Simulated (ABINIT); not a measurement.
# A GW chain in ABINIT: K2Se (Fm-3m), part 2 of 3

Aim: the G0W0 gap of K2Se (Fm-3m) on LDA, step by step.

ABINIT 10.8.3; LDA and many-body steps on it, plane waves. Known limits of the many-body steps: not at the basis limit; no spin-orbit coupling; coarse k mesh.

So far. Step 2 (Ground state): The gap is indirect, with the least direct gap 0.14 eV higher.

### Step 3. Bands along the symmetry lines

Level of this step: DFT, LDA, plane waves, norm-conserving pseudopotentials (ABINIT).

Levels along a band path, at the cheap level, show where the edges lie and whether the meshes to come will hold them.

run.abi reads:

```
acell 3*1.0 Angstrom
rprim 
  0.000000000000 3.838000000000 3.838000000000
  3.838000000000 0.000000000000 3.838000000000
  3.838000000000 3.838000000000 0.000000000000
ntypat 2
znucl 19 34
natom 3
typat 1 1 2
xred 
  0.250000000000 0.250000000000 0.250000000000
  0.750000000000 0.750000000000 0.750000000000
  0.000000000000 0.000000000000 0.000000000000
pp_dirpath "pseudos"
pseudos "K.upf, Se.upf"
ecut 48
iscf -2
irdden 1
kptopt 0
nkpt 50
kpt 
  0.00000000 0.00000000 0.00000000
  0.06250000 0.00000000 0.06250000
  0.12500000 0.00000000 0.12500000
  0.18750000 0.00000000 0.18750000
  0.25000000 0.00000000 0.25000000
  0.31250000 0.00000000 0.31250000
  0.37500000 0.00000000 0.37500000
  0.43750000 0.00000000 0.43750000
  0.50000000 0.00000000 0.50000000
  0.51562500 0.03125000 0.51562500
  0.53125000 0.06250000 0.53125000
  0.54687500 0.09375000 0.54687500
  0.56250000 0.12500000 0.56250000
  0.57812500 0.15625000 0.57812500
  0.59375000 0.18750000 0.59375000
  0.60937500 0.21875000 0.60937500
  0.62500000 0.25000000 0.62500000
  0.37500000 0.37500000 0.75000000
  0.32812500 0.32812500 0.65625000
  0.28125000 0.28125000 0.56250000
  0.23437500 0.23437500 0.46875000
  0.18750000 0.18750000 0.37500000
  0.14062500 0.14062500 0.28125000
  0.09375000 0.09375000 0.18750000
  0.04687500 0.04687500 0.09375000
  0.00000000 0.00000000 0.00000000
  0.06250000 0.06250000 0.06250000
  0.12500000 0.12500000 0.12500000
  0.18750000 0.18750000 0.18750000
  0.25000000 0.25000000 0.25000000
  0.31250000 0.31250000 0.31250000
  0.37500000 0.37500000 0.37500000
  0.43750000 0.43750000 0.43750000
  0.50000000 0.50000000 0.50000000
  0.50000000 0.46875000 0.53125000
  0.50000000 0.43750000 0.56250000
  0.50000000 0.40625000 0.59375000
  0.50000000 0.37500000 0.62500000
  0.50000000 0.34375000 0.65625000
  0.50000000 0.31250000 0.68750000
  0.50000000 0.28125000 0.71875000
  0.50000000 0.25000000 0.75000000
  0.50000000 0.21875000 0.71875000
  0.50000000 0.18750000 0.68750000
  0.50000000 0.15625000 0.65625000
  0.50000000 0.12500000 0.62500000
  0.50000000 0.09375000 0.59375000
  0.50000000 0.06250000 0.56250000
  0.50000000 0.03125000 0.53125000
  0.50000000 0.00000000 0.50000000
istwfk *1
nband 28
nbdbuf 2
tolwfr 1e-08
nstep 40
prtwf 0
prtvol 0
indata_prefix "in"
outdata_prefix "out"
tmpdata_prefix "tmp"
```

The run is started by

```
$ OMP_NUM_THREADS=1 mpirun -n 4 abinit run.abi > log
```

Numbers of over 12 decimals in the logs are rounded to 6 here.

Log:

```text
.Version 10.8.3 of ABINIT. v10.8.2 released Aug 2026.

 Symmetries : space group Fm -3 m (#225); Bravais cF (face-center cubic)
[... echo of the input left out ...]
== DATASET  1 ==================================================================
-   mpi_nproc: 4, omp_nthreads: 1 (-1 if OMP is not activated)

--- !DatasetInfo
iteration_state: {dtset: 1, }
dimensions: {natom: 3, nkpt: 50, mband: 28, nsppol: 1, nspinor: 1, nspden: 1, mpw: 12180, }
cutoff_energies: {ecut:  48.0, pawecutdg:  -1.0, }
electrons: {nelect:   4.20000000E+01, charge:   0.00000000E+00, occopt:   1.00000000E+00, tsmear:   1.00000000E-02, }

 Real(R)+Recip(G) space primitive vectors, cartesian coordinates (Bohr,Bohr^-1):
 R(1)=  0.0000000  7.2527689  7.2527689  G(1)= -0.0689392  0.0689392  0.0689392
 R(2)=  7.2527689  0.0000000  7.2527689  G(2)=  0.0689392 -0.0689392  0.0689392
 R(3)=  7.2527689  7.2527689  0.0000000  G(3)=  0.0689392  0.0689392 -0.0689392
 Unit cell volume ucvol=  7.6302982E+02 bohr^3
 Angles (23,13,12)=  6.00000000E+01  6.00000000E+01  6.00000000E+01 degrees

 getcut: wavevector=  0.0000  0.0000  0.0000  ngfft=  64  64  64
         ecut(hartree)=     48.000   => boxcut(ratio)=   2.00067

--- Pseudopotential description ------------------------------------------------
- K Generated using ONCVPSP code by D. R. Hamann
- 19.00000   9.00000  180309                  znucl, zion, pspdat
12 -1012 2 -1 2170                            pspcod,pspxc,lmax,lloc,mmax
     nproj     2     2     2
  pspatm : epsatm=    8.21740868
         --- l  ekb(1:nproj) -->
             0   10.940065    0.829722
             1    4.437415    0.568178
             2   -3.386874   -1.066382
 pspatm: atomic psp has been read  and splines computed

- Se Generated using ONCVPSP code by D. R. Hamann
- 34.00000  24.00000  180309                  znucl, zion, pspdat
12 -1012 2 -1 1198                            pspcod,pspxc,lmax,lloc,mmax
     nproj     2     2     2
  pspatm : epsatm=   25.89836092
         --- l  ekb(1:nproj) -->
[...]
pspatm: atomic psp has been read  and splines computed

--------------------------------------------------------------------------------

================================================================================
 prteigrs : about to open file out_EIG
 Non-SCF case, kpt    1 (  0.00000  0.00000  0.00000), residuals and eigenvalues=
  2.87E-09  2.23E-09  3.81E-09  9.80E-09  1.44E-09  3.86E-09  8.71E-09  1.93E-09
  8.25E-09  3.90E-09  5.81E-09  3.95E-09  2.84E-09  5.62E-09  2.73E-09  6.14E-09
  6.38E-09  2.30E-09  5.25E-09  4.36E-09  9.25E-09  4.73E-09  5.31E-09  7.90E-09
  5.42E-09  7.88E-09  1.12E-07  6.79E-09
 -7.4594E+00 -5.2557E+00 -5.2557E+00 -5.2557E+00 -1.6063E+00 -1.6063E+00
 -1.6063E+00 -1.6063E+00 -1.6063E+00 -1.0166E+00 -1.0144E+00 -4.2026E-01
 -4.2026E-01 -4.2026E-01 -4.1332E-01 -4.1332E-01 -4.1332E-01 -3.2229E-01
[...]
6.69E-09  9.98E-09  2.21E-07  8.68E-06
[...]
Non-SCF case, kpt    3 (  0.12500  0.00000  0.12500), residuals and eigenvalues=
[...]
Non-SCF case, kpt   49 (  0.50000  0.03125  0.53125), residuals and eigenvalues=
[...]
Non-SCF case, kpt   50 (  0.50000  0.00000  0.50000), residuals and eigenvalues=
[...]
-4.2203E-01 -4.2203E-01 -4.1224E-01 -4.1224E-01 -4.1135E-01 -3.1436E-01
  1.9386E-02  4.8975E-02  4.8975E-02  1.6608E-01  2.2316E-01  2.7701E-01
[...]
--- !ResultsGS
iteration_state: {dtset: 1, }
comment   : Summary of ground state results
lattice_vectors:
- [  0.0000000,   7.2527689,   7.2527689, ]
- [  7.2527689,   0.0000000,   7.2527689, ]
- [  7.2527689,   7.2527689,   0.0000000, ]
lattice_lengths: [  10.25696,   10.25696,   10.25696, ]
lattice_angles: [ 60.000,  60.000,  60.000, ] # degrees, (23, 13, 12)
lattice_volume:   7.6302982E+02
convergence: {deltae:  0.000E+00, res2:  0.000E+00, residm:  9.978E-09, diffor:  0.000E+00, }
etotal    :  -4.01443785E+02
entropy   :   0.00000000E+00
fermie    :   4.89749087E-02
cartesian_stress_tensor: null
pressure_GPa: null
xred      :
- [  2.5000E-01,   2.5000E-01,   2.5000E-01,  K]
- [  7.5000E-01,   7.5000E-01,   7.5000E-01,  K]
- [  0.0000E+00,   0.0000E+00,   0.0000E+00, Se]
cartesian_forces: null
force_length_stats: {min: null, max: null, mean: null, }

 Integrated electronic density in atomic spheres:
 ------------------------------------------------
 Atom  Sphere_radius  Integrated_density
[...]
================================================================================

 ----iterations are completed or convergence reached----

 Mean square residual over all n,k,spin=   53.934E-10; max=  99.779E-10
 reduced coordinates (array xred) for    3 atoms
[...]
0.750000000000      0.750000000000      0.750000000000
       0.000000000000      0.000000000000      0.000000000000

 cartesian coordinates (angstrom) at end:
[...]
length scales=  1.889726125908  1.889726125908  1.889726125908 bohr
              =  1.000000000000  1.000000000000  1.000000000000 angstroms
 prteigrs : about to open file out_EIG
 Eigenvalues (hartree) for nkpt=  50  k points:
 kpt#   1, nband= 28, wtk=  1.00000, kpt=  0.0000  0.0000  0.0000 (reduced coord)
[...]
kpt#   2, nband= 28, wtk=  1.00000, kpt=  0.0625  0.0000  0.0625 (reduced coord)
[...]
kpt#   3, nband= 28, wtk=  1.00000, kpt=  0.1250  0.0000  0.1250 (reduced coord)
[...]
kpt#  49, nband= 28, wtk=  1.00000, kpt=  0.5000  0.0313  0.5313 (reduced coord)
[...]
0.28073    0.30472    0.30704    0.30960
 kpt#  50, nband= 28, wtk=  1.00000, kpt=  0.5000  0.0000  0.5000 (reduced coord)
[...]
-1.60626   -1.01580   -1.01508   -0.42672   -0.42203   -0.42203   -0.41224   -0.41224
  -0.41135   -0.31436    0.01939    0.04897    0.04897    0.16608    0.22316    0.27701
   0.28149    0.30699    0.30699    0.30871

== END DATASET(S) ==============================================================
================================================================================

 -outvars: echo values of variables after computation  --------
            nband          28
             nkpt          50
          spgroup         225
 [... the other variables as echoed above ...]

 Calculation completed.
```

Run time: 2 min. Hardware: 4 MPI ranks of Arm Neoverse V1, shared host; peak memory 0.6 GiB.

This step gave:

```yaml
gap: 1.896 eV
k_of_the_valence_top: 0.5, 0, 0.5
k_of_the_conduction_bottom: 0, 0, 0
least_direct_gap: 2.037 eV
```

The gap is 1.896 eV, as in the run before at this level.

Electronic bands along the path, in eV, zero at the top of the highest filled band:

```tsv
point	band 18	band 19	band 20	band 21	band 22	band 23	band 24	band 25
Γ	-10.10	-0.14	-0.14	-0.14	1.90	5.16	5.16	7.16
halfway	-9.99	-0.61	-0.07	-0.07	3.28	4.61	5.58	5.84
X	-9.89	-0.80	0.00	0.00	3.19	4.74	6.21	6.33
halfway	-9.89	-0.75	-0.07	0.00	3.25	4.82	6.17	6.23
U	-9.89	-0.60	-0.24	0.00	3.44	4.94	5.93	6.21
jump to K	-9.89	-0.60	-0.24	0.00	3.44	4.94	5.93	6.21
halfway	-9.98	-0.55	-0.14	-0.07	3.39	4.97	5.18	6.27
Γ	-10.10	-0.14	-0.14	-0.14	1.90	5.16	5.16	7.16
halfway	-10.01	-0.52	-0.09	-0.09	3.00	5.21	5.21	6.00
L	-9.93	-0.70	-0.03	-0.03	4.27	4.51	5.37	5.37
halfway	-9.91	-0.57	-0.24	-0.02	3.83	4.84	5.55	5.69
W	-9.89	-0.42	-0.42	-0.02	3.43	5.34	5.34	6.14
halfway	-9.89	-0.70	-0.13	-0.01	3.30	4.90	5.92	6.41
X	-9.89	-0.80	0.00	0.00	3.19	4.74	6.21	6.33
```

The electronic bands as a text plot (rows in eV, shown from -8.0 to 6.3 only):

```
    6.0 |     +++++++++++++++++++           +          ++++++++++
    5.4 |++++++++++         +++++++++++++++++++++++++++++++++
    4.8 |  ++++++++++++++++++++++               +    +++    +++++
    4.2 |                                       ++++++
    3.6 |       +++      ++++++++            +++      +++++++
    3.0 |    +++   ++++++        ++         +                ++++
    2.4 |  ++                      ++    +++
    1.8 |++                          ++++
    1.2 |
    0.6 |
    0.0 |********************************************************
   -0.5 |  **************************    ************************
   -1.1 |
   -1.7 |
   -2.3 |
   -2.9 |
   -3.5 |
   -4.1 |
   -4.7 |
   -5.3 |
   -5.9 |
   -6.5 |
   -7.1 |
   -7.7 |
         Γ           X  U|K            Γ         L        W     X
```

### Step 4. Empty states on the mesh, 2×2×2 mesh, 103 bands

The sums over transitions need many empty states on a uniform mesh; this step solves for them.

run.abi reads:

```
acell 3*1.0 Angstrom
rprim 
  0.000000000000 3.838000000000 3.838000000000
  3.838000000000 0.000000000000 3.838000000000
  3.838000000000 3.838000000000 0.000000000000
ntypat 2
znucl 19 34
natom 3
typat 1 1 2
xred 
  0.250000000000 0.250000000000 0.250000000000
  0.750000000000 0.750000000000 0.750000000000
  0.000000000000 0.000000000000 0.000000000000
pp_dirpath "pseudos"
pseudos "K.upf, Se.upf"
ecut 48
ngkpt 2 2 2
nshiftk 1
shiftk 0 0 0
kptopt 1
chksymbreak 0
iscf -2
irdden 1
istwfk *1
nband 103
nbdbuf 8
tolwfr 1e-09
nstep 60
prtvol 0
indata_prefix "in"
outdata_prefix "out"
tmpdata_prefix "tmp"
```

The run is started by

```
$ OMP_NUM_THREADS=1 mpirun -n 3 abinit run.abi > log
```

Log:

```text
.Version 10.8.3 of ABINIT. v10.8.2 released Aug 2026.

 Symmetries : space group Fm -3 m (#225); Bravais cF (face-center cubic)
[... echo of the input left out ...]
== DATASET  1 ==================================================================
-   mpi_nproc: 3, omp_nthreads: 1 (-1 if OMP is not activated)

--- !DatasetInfo
iteration_state: {dtset: 1, }
dimensions: {natom: 3, nkpt: 3, mband: 103, nsppol: 1, nspinor: 1, nspden: 1, mpw: 12150, }
cutoff_energies: {ecut:  48.0, pawecutdg:  -1.0, }
electrons: {nelect:   4.20000000E+01, charge:   0.00000000E+00, occopt:   1.00000000E+00, tsmear:   1.00000000E-02, }

 Real(R)+Recip(G) space primitive vectors, cartesian coordinates (Bohr,Bohr^-1):
 R(1)=  0.0000000  7.2527689  7.2527689  G(1)= -0.0689392  0.0689392  0.0689392
 R(2)=  7.2527689  0.0000000  7.2527689  G(2)=  0.0689392 -0.0689392  0.0689392
 R(3)=  7.2527689  7.2527689  0.0000000  G(3)=  0.0689392  0.0689392 -0.0689392
 Unit cell volume ucvol=  7.6302982E+02 bohr^3
 Angles (23,13,12)=  6.00000000E+01  6.00000000E+01  6.00000000E+01 degrees

 getcut: wavevector=  0.0000  0.0000  0.0000  ngfft=  64  64  64
         ecut(hartree)=     48.000   => boxcut(ratio)=   2.00067

--- Pseudopotential description ------------------------------------------------
- K Generated using ONCVPSP code by D. R. Hamann
- 19.00000   9.00000  180309                  znucl, zion, pspdat
12 -1012 2 -1 2170                            pspcod,pspxc,lmax,lloc,mmax
     nproj     2     2     2
  pspatm : epsatm=    8.21740868
         --- l  ekb(1:nproj) -->
             0   10.940065    0.829722
             1    4.437415    0.568178
             2   -3.386874   -1.066382
 pspatm: atomic psp has been read  and splines computed

- Se Generated using ONCVPSP code by D. R. Hamann
- 34.00000  24.00000  180309                  znucl, zion, pspdat
12 -1012 2 -1 1198                            pspcod,pspxc,lmax,lloc,mmax
     nproj     2     2     2
  pspatm : epsatm=   25.89836092
         --- l  ekb(1:nproj) -->
[...]
pspatm: atomic psp has been read  and splines computed

--------------------------------------------------------------------------------

================================================================================
 prteigrs : about to open file out_EIG
 Non-SCF case, kpt    1 (  0.00000  0.00000  0.00000), residuals and eigenvalues=
  9.10E-10  5.79E-10  6.03E-10  1.51E-10  4.27E-10  6.65E-10  9.39E-10  2.55E-10
  7.11E-10  1.12E-10  6.13E-10  5.64E-10  6.63E-10  9.44E-10  4.04E-10  5.34E-10
  9.63E-10  7.49E-10  1.91E-10  3.85E-10  9.73E-10  4.72E-10  1.59E-10  6.88E-10
[...]
1.88E-06  2.68E-10  4.71E-10  6.63E-06  7.64E-10  5.41E-07  3.39E-06
 -7.4594E+00 -5.2557E+00 -5.2557E+00 -5.2557E+00 -1.6063E+00 -1.6063E+00
 -1.6063E+00 -1.6063E+00 -1.6063E+00 -1.0166E+00 -1.0144E+00 -4.2026E-01
 -4.2026E-01 -4.2026E-01 -4.1332E-01 -4.1332E-01 -4.1332E-01 -3.2229E-01
[...]
1.4418E+00  1.5485E+00  1.5485E+00  1.5485E+00  1.5747E+00  1.5747E+00
  1.5747E+00  1.5851E+00  1.5851E+00  1.5851E+00  1.6021E+00  1.6021E+00
  1.6033E+00
 prteigrs : prtvol=0 or 1, do not print more k-points.

--- !ResultsGS
iteration_state: {dtset: 1, }
comment   : Summary of ground state results
lattice_vectors:
- [  0.0000000,   7.2527689,   7.2527689, ]
- [  7.2527689,   0.0000000,   7.2527689, ]
- [  7.2527689,   7.2527689,   0.0000000, ]
lattice_lengths: [  10.25696,   10.25696,   10.25696, ]
lattice_angles: [ 60.000,  60.000,  60.000, ] # degrees, (23, 13, 12)
lattice_volume:   7.6302982E+02
convergence: {deltae:  0.000E+00, res2:  0.000E+00, residm:  9.988E-10, diffor:  0.000E+00, }
etotal    :  -4.01443785E+02
entropy   :   0.00000000E+00
fermie    :   4.89749087E-02
cartesian_stress_tensor: null
pressure_GPa: null
xred      :
- [  2.5000E-01,   2.5000E-01,   2.5000E-01,  K]
- [  7.5000E-01,   7.5000E-01,   7.5000E-01,  K]
- [  0.0000E+00,   0.0000E+00,   0.0000E+00, Se]
cartesian_forces: null
force_length_stats: {min: null, max: null, mean: null, }

 Integrated electronic density in atomic spheres:
 ------------------------------------------------
 Atom  Sphere_radius  Integrated_density
[...]
================================================================================

 ----iterations are completed or convergence reached----

 Mean square residual over all n,k,spin=   43.349E-11; max=  99.878E-11
 reduced coordinates (array xred) for    3 atoms
[...]
0.750000000000      0.750000000000      0.750000000000
       0.000000000000      0.000000000000      0.000000000000

 cartesian coordinates (angstrom) at end:
    1      1.919000     1.919000     1.919000
    2      5.757000     5.757000     5.757000
    3      0.000000     0.000000     0.000000
 length scales=  1.889726125908  1.889726125908  1.889726125908 bohr
              =  1.000000000000  1.000000000000  1.000000000000 angstroms
 prteigrs : about to open file out_EIG
 Eigenvalues (hartree) for nkpt=   3  k points:
 kpt#   1, nband=103, wtk=  0.12500, kpt=  0.0000  0.0000  0.0000 (reduced coord)
[...]
1.26891    1.26891    1.28478    1.28478    1.32245    1.43660    1.44050    1.44050
   1.44182    1.44182    1.44182    1.54848    1.54848    1.54848    1.57473    1.57473
   1.57473    1.58510    1.58510    1.58513    1.60212    1.60213    1.60329
 prteigrs : prtvol=0 or 1, do not print more k-points.

== END DATASET(S) ==============================================================
================================================================================

 -outvars: echo values of variables after computation  --------
            nband         103
             nkpt           3
          spgroup         225
 [... the other variables as echoed above ...]

 Calculation completed.
```

Wall time 46 s (3 MPI ranks); peak memory 0.36 GiB.

Numbers from this step:

| Property | Result |
| --- | --- |
| gap | 1.896 eV |
| k of the valence top | 0.5, 0.5, 0 |
| k of the conduction bottom | 0, 0, 0 |
| least direct gap | 2.037 eV |
| k points computed | 3 |
| lowest point of the top converged band, above the valence top | 37.98 eV |

On this mesh the gap is 1.896 eV.

### Step 5. Screening, 2×2×2 mesh, 95 bands, screening to 106.1 eV

The RPA dielectric matrix is built and inverted for each q.

This step: RPA screening on LDA, plane waves, norm-conserving pseudopotentials.

Edit run.abi of step 4 so:

```diff
@@ -21,10 +21,11 @@
 chksymbreak 0
-iscf -2
-irdden 1
 istwfk *1
-nband 103
-nbdbuf 8
-tolwfr 1e-09
-nstep 60
-prtvol 0
+occopt 1
+irdwfk 1
+optdriver 3
+nband 95
+ecuteps 3.9
+inclvkb 2
+awtr 1
+symchi 1
 indata_prefix "in"
```

The run is started by

```
$ OMP_NUM_THREADS=1 mpirun -n 4 abinit run.abi > log
```

Log:

```text
.Version 10.8.3 of ABINIT. v10.8.2 released Aug 2026.

 Symmetries : space group Fm -3 m (#225); Bravais cF (face-center cubic)
[... echo of the input left out ...]
== DATASET  1 ==================================================================
-   mpi_nproc: 4, omp_nthreads: 1 (-1 if OMP is not activated)

--- !DatasetInfo
iteration_state: {dtset: 1, }
dimensions: {natom: 3, nkpt: 3, mband: 95, nsppol: 1, nspinor: 1, nspden: 1, mpw: 12150, }
cutoff_energies: {ecut:  48.0, pawecutdg:  -1.0, }
electrons: {nelect:   4.20000000E+01, charge:   0.00000000E+00, occopt:   1.00000000E+00, tsmear:   1.00000000E-02, }

 SCREENING: Calculation of the susceptibility and dielectric matrices

 Based on a program developped by R.W. Godby, V. Olevano, G. Onida, and L. Reining.
 Incorporated in ABINIT by V. Olevano, G.-M. Rignanese, and M. Torrent.
.Using double precision arithmetic ; gwpc =  8

[... cell and pseudopotentials left out ...]
--------------------------------------------------------------------------------

 ==== K-mesh for the wavefunctions ====
 Number of points in the irreducible wedge :     3
[... list of points left out ...]
 Together with 48 symmetry operations and time-reversal symmetry
 yields     8 points in the full Brillouin Zone.

 ==== Q-mesh for the screening function ====
 Number of points in the irreducible wedge :     3
[... list of points left out ...]
 Together with 48 symmetry operations and time-reversal symmetry
 yields     8 points in the full Brillouin Zone.

 setmesh: FFT mesh size selected  =    45x   45x   45
          total number of points  =        91125

 vcoul_init : cutoff-mode = AUXILIARY_FUNCTION
 q-points for optical limit:   1
     1)      0.000010    0.000020    0.000030

- screening: taking advantage of time-reversal symmetry
- Maximum band index for partially occupied states nbvw = 21
- Remaining bands to be divided among processors   nbcw = 74
- Number of bands treated by each node ~18

 Number of electrons calculated from density =   42.0000; Expected =   42.0000
 average of density, n =  0.055044
 r_s =    1.6308
 omega_plasma =   22.6313 [eV]

 calculating chi0 at frequencies [eV] :
  1    0.000000E+00    0.000000E+00
  2    0.000000E+00    2.263130E+01

--------------------------------------------------------------------------------
  q-point number  1        q = ( 0.000000, 0.000000, 0.000000) [r.l.u.]
--------------------------------------------------------------------------------
[... chi0 elements left out ...]
 For q-point:  0.000010 0.000020 0.000030
  dielectric constant =   4.5333
  dielectric constant without local fields =   5.5602

  Average fulfillment of the sum rule on Im[epsilon] for q-point    1 :     37.36  [%]
[... wings left out ...]
  q-point number  2        q = ( 0.500000, 0.000000, 0.000000) [r.l.u.]
--------------------------------------------------------------------------------
[... chi0 elements left out ...]
  Average fulfillment of the sum rule on Im[epsilon] for q-point    2 :     41.45  [%]

 [... 1 further q-points ...]
```

Run time: 18 s. Hardware: 4 MPI ranks; peak memory 1.3 GiB; 70 s of CPU time.

Numbers from this step:

```yaml
eps_infinity_with_local_fields_on_this_mesh_along_the_program_s_q_direction: 4.533
the_same_without_local_fields: 5.560
plasma_frequency: 22.63 eV
plane_waves_in_the_screening_matrix: 283
```

Local fields lower ε∞ by 18 %. On a Γ-centred mesh this coarse the value itself is usually too large, while a short band sum pulls it down.

(Part 2 of 3 ends here.)

[Paths, hosts, dates, memory and timing lines, banners, echoed tables and standing remarks are left out of the program output.]

[Logs are printed without paths, hosts, clocks, repeated set-up lines and the standing remarks that a program may print on its own settings, such as how far it seeks lower states.]

[Runs of the session that timed out or met a known fault of the program may be left out.]

[Hosts, paths, dates, database ids (printed as entryN), source tags and the programs' standing remarks are cut or masked in the printed files.]

[G0W0 gaps are taken among the corrected bands and points alone; a level outside them can change the order at an edge.]

[Where the unnamed code stands beside ABINIT at settings called matched, ABINIT's density can come from a denser mesh and the files from another edition; pairs whose starting gaps differed by over 0.03 eV were left out, so agreement reads better than it is.]
